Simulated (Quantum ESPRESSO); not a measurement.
# Magnetic state of CrSe2 from several starts, part 2 of 2

Does CrSe2 prefer parallel or opposed moments, or none?

Quantum ESPRESSO 7.5; PBEsol; plane waves with GBRV 1.5 PBEsol potentials, no spin-orbit coupling.

So far, absolute magnetization (μB): step 2 (run 1 (ferro +)) 3.15.

## Step 4: Run 3, typed as antiferro q=(0,0,1/2) +−

This order needs a doubled cell of 6 atoms.

pw.in

```
&CONTROL
  calculation = 'scf'
  prefix = 'pwscf'
  outdir = './tmp'
  pseudo_dir = './pseudo'
  disk_io = 'nowf'
/
&SYSTEM
  ibrav = 0
  celldm(1) = 8
  nat = 6
  ntyp = 3
  ecutwfc = 40
  ecutrho = 280
  nbnd = 36
  occupations = 'smearing'
  smearing = 'fd'
  degauss = 0.00367493
  nspin = 2
  starting_magnetization(1) = 0.2143
  starting_magnetization(2) = -0.2143
  starting_magnetization(3) = 0
/
&ELECTRONS
  conv_thr = 1.2d-08
  electron_maxstep = 150
  mixing_beta = 0.3
/
ATOMIC_SPECIES
Cr1    51.9961 cr_pbesol_v1.5.uspp.F.UPF
Cr2    51.9961 cr_pbesol_v1.5.uspp.F.UPF
Se     78.9710 se_pbesol_v1.uspp.F.UPF
CELL_PARAMETERS alat
   0.8333847648077    0.0000000000000    0.0000000000000
  -0.4166923824039    0.7217323774408    0.0000000000000
   0.0000000000000    0.0000000000000    2.7273599201999
ATOMIC_POSITIONS crystal
Cr1     0.0000000000    0.0000000000    0.0000000000
Cr2     0.0000000000    0.0000000000    0.5000000000
Se      0.6666666700    0.3333333300    0.3764255050
Se      0.6666666700    0.3333333300    0.8764255050
Se      0.3333333300    0.6666666700    0.1235744950
Se      0.3333333300    0.6666666700    0.6235744950
K_POINTS automatic
6 6 3 0 0 0
```

The run is started by

```
$ OMP_NUM_THREADS=1 mpirun -n 4 pw.x -nk 4 -in pw.in > pw.out
```

Log:

```text
     [... lines left out ...]
Program PWSCF v.7.5 starts
     [... lines left out ...]
     number of atoms/cell      =            6
     [... lines left out ...]
     number of electrons       =        52.00
     number of Kohn-Sham states=           36
     kinetic-energy cutoff     =      40.0000  Ry
     charge density cutoff     =     280.0000  Ry
     scf convergence threshold =      1.2E-08
     [... lines left out ...]
     12 Sym. Ops., with inversion, found
     [... lines left out ...]
     number of k points=    17  Fermi-Dirac smearing, width (Ry)=  0.0037
     [... lines left out ...]
     iteration # 15     ecut=    40.00 Ry     beta= 0.30
     [... lines left out ...]
     Magnetic moment per site  (integrated on atomic sphere of radius R)
     atom   1 (R=0.242)  charge= 12.0879  magn=  2.4271
     atom   2 (R=0.242)  charge= 12.0879  magn= -2.4271
     atom   3 (R=0.242)  charge=  3.6655  magn=  0.1350
     atom   4 (R=0.242)  charge=  3.6656  magn= -0.1350
     atom   5 (R=0.242)  charge=  3.6656  magn= -0.1350
     atom   6 (R=0.242)  charge=  3.6655  magn=  0.1350
     [... lines left out ...]
     the Fermi energy is     7.7609 ev
!    total energy              =    -524.18112048 Ry
     estimated scf accuracy    <          5.7E-09 Ry
     smearing contrib. (-TS)   =      -0.00378490 Ry
     [... lines left out ...]
     total magnetization       =     0.00 Bohr mag/cell
     absolute magnetization    =     6.17 Bohr mag/cell
     convergence has been achieved in  15 iterations
```

Wall time 48 s (4 MPI ranks of Intel Xeon Platinum 8488C (Sapphire Rapids), shared host); peak memory 0.63 GiB.

Spin moment in the atom's sphere by atom:

```
atom  spin moment in the atom's sphere (μB)
 Cr1                                   2.43
 Cr2                                  -2.43
 Se3                                   0.14
 Se4                                  -0.14
 Se5                                  -0.14
 Se6                                   0.14
```

Numbers from this step:

| Property | Result |
| --- | --- |
| smearing term TS | 0.05150 eV |
| magnetization | 0 μB |
| absolute magnetization | 6.174 μB |
| final state | antiferromagnetic |

## Step 5: Run 4 (no spin polarisation)

pw.in

```
&CONTROL
  calculation = 'scf'
  prefix = 'pwscf'
  outdir = './tmp'
  pseudo_dir = './pseudo'
  disk_io = 'nowf'
/
&SYSTEM
  ibrav = 0
  celldm(1) = 8
  nat = 3
  ntyp = 2
  ecutwfc = 40
  ecutrho = 280
  nbnd = 20
  occupations = 'smearing'
  smearing = 'fd'
  degauss = 0.00367493
/
&ELECTRONS
  conv_thr = 6d-09
  electron_maxstep = 150
  mixing_beta = 0.3
/
ATOMIC_SPECIES
Cr     51.9961 cr_pbesol_v1.5.uspp.F.UPF
Se     78.9710 se_pbesol_v1.uspp.F.UPF
CELL_PARAMETERS alat
   0.8333847648077    0.0000000000000    0.0000000000000
  -0.4166923824039    0.7217323774408    0.0000000000000
   0.0000000000000    0.0000000000000    1.3636799600999
ATOMIC_POSITIONS crystal
Cr      0.0000000000    0.0000000000    0.0000000000
Se      0.6666666700    0.3333333300    0.7528510100
Se      0.3333333300    0.6666666700    0.2471489900
K_POINTS automatic
6 6 6 0 0 0
```

Log:

```text
     [... lines left out ...]
Program PWSCF v.7.5 starts
     [... lines left out ...]
     number of atoms/cell      =            3
     [... lines left out ...]
     number of electrons       =        26.00
     number of Kohn-Sham states=           20
     kinetic-energy cutoff     =      40.0000  Ry
     charge density cutoff     =     280.0000  Ry
     scf convergence threshold =      6.0E-09
     [... lines left out ...]
     12 Sym. Ops., with inversion, found
     [... lines left out ...]
     number of k points=    34  Fermi-Dirac smearing, width (Ry)=  0.0037
     [... lines left out ...]
     iteration # 13     ecut=    40.00 Ry     beta= 0.30
     [... lines left out ...]
     the Fermi energy is     8.0140 ev
!    total energy              =    -262.04622705 Ry
     estimated scf accuracy    <          1.1E-09 Ry
     smearing contrib. (-TS)   =      -0.00240919 Ry
     [... lines left out ...]
     convergence has been achieved in  13 iterations
```

Wall time 9.3 s (4 MPI ranks); peak memory 0.38 GiB; 36 s of CPU time.

Read from the output:

```
smearing term TS : 0.03278 eV
final state      : non-magnetic (no spin polarisation)
```

## Step 6: Ranking

An order is kept where moments of 0.15 μB or more survive with the typed signs; meshes match where a doubled cell samples the same k points as the first cell.

Orders:

| start | final state | typed order kept | energy over the lowest (meV a seeded atom) | largest site moment (μB) | net moment (μB a cell of the first run) | mesh matched | CPU time (s) |
| --- | --- | --- | --- | --- | --- | --- | --- |
| ferro + | ferromagnetic | yes | 0 | 2.426 | 2.231 | yes | 68.02 |
| antiferro q=(0,1/2,1/2) +- | antiferromagnetic | yes | 68.77 | 2.318 | 0 | yes | 281.8 |
| antiferro q=(0,0,1/2) +- | antiferromagnetic | yes | 35.95 | 2.427 | 0 | yes | 192.2 |
| no spin polarisation | non-magnetic | - | 639.1 | 0 | 0 | yes | 35.9 |

## Step 7: Couplings from the energies

E = −Σ J e·e over ordered pairs of unit vectors, so each pair counts twice. As many shells are taken as there are differences of energy, so the couplings are solved for and no residual tests the model; further shells are folded in, and shells whose pairs keep their relative signs in all orders cancel and are not probed. Couplings from the energies:

```csv
pair,distance (Å),neighbours an atom,J (meV)
Cr-Cr,3.528,6,4.102
Cr-Cr,5.773,2,8.988
```

## Step 8: Summary of results

| Property | Result |
| --- | --- |
| lowest state found | ferromagnetic (from ferro +) |
| largest site moment | 2.43 μB |
| next state with moments | antiferromagnetic, 36.0 meV a seeded atom higher |
| state without moments | 639 meV a seeded atom higher |
| J of the weightiest shell (Cr-Cr, 3.53 Å; E = −Σ J e·e, ordered pairs) | 4.10 meV |

In words: Forming the moments gains more than four times the spread of the orders, as local moments do. The largest moment changes by 4.5 % between the kept orders, as for well localised moments. Only these 4 starts were compared; other wavevectors, canted and longer-period orders were not.

[Logs and program files are shortened in this print: banners, set-up blocks, solver, clock and traceback lines can be left out without a mark of their own.]

[Logs are printed without paths, hosts, clocks, repeated set-up lines and the standing remarks that a program may print on its own settings, such as how far it seeks lower states.]

[Hosts, paths, dates, database ids (printed as entryN), source tags and the programs' standing remarks are cut or masked in the printed files.]

[Where a cell is said to come from a database of computed structures, the database is the Materials Project.]
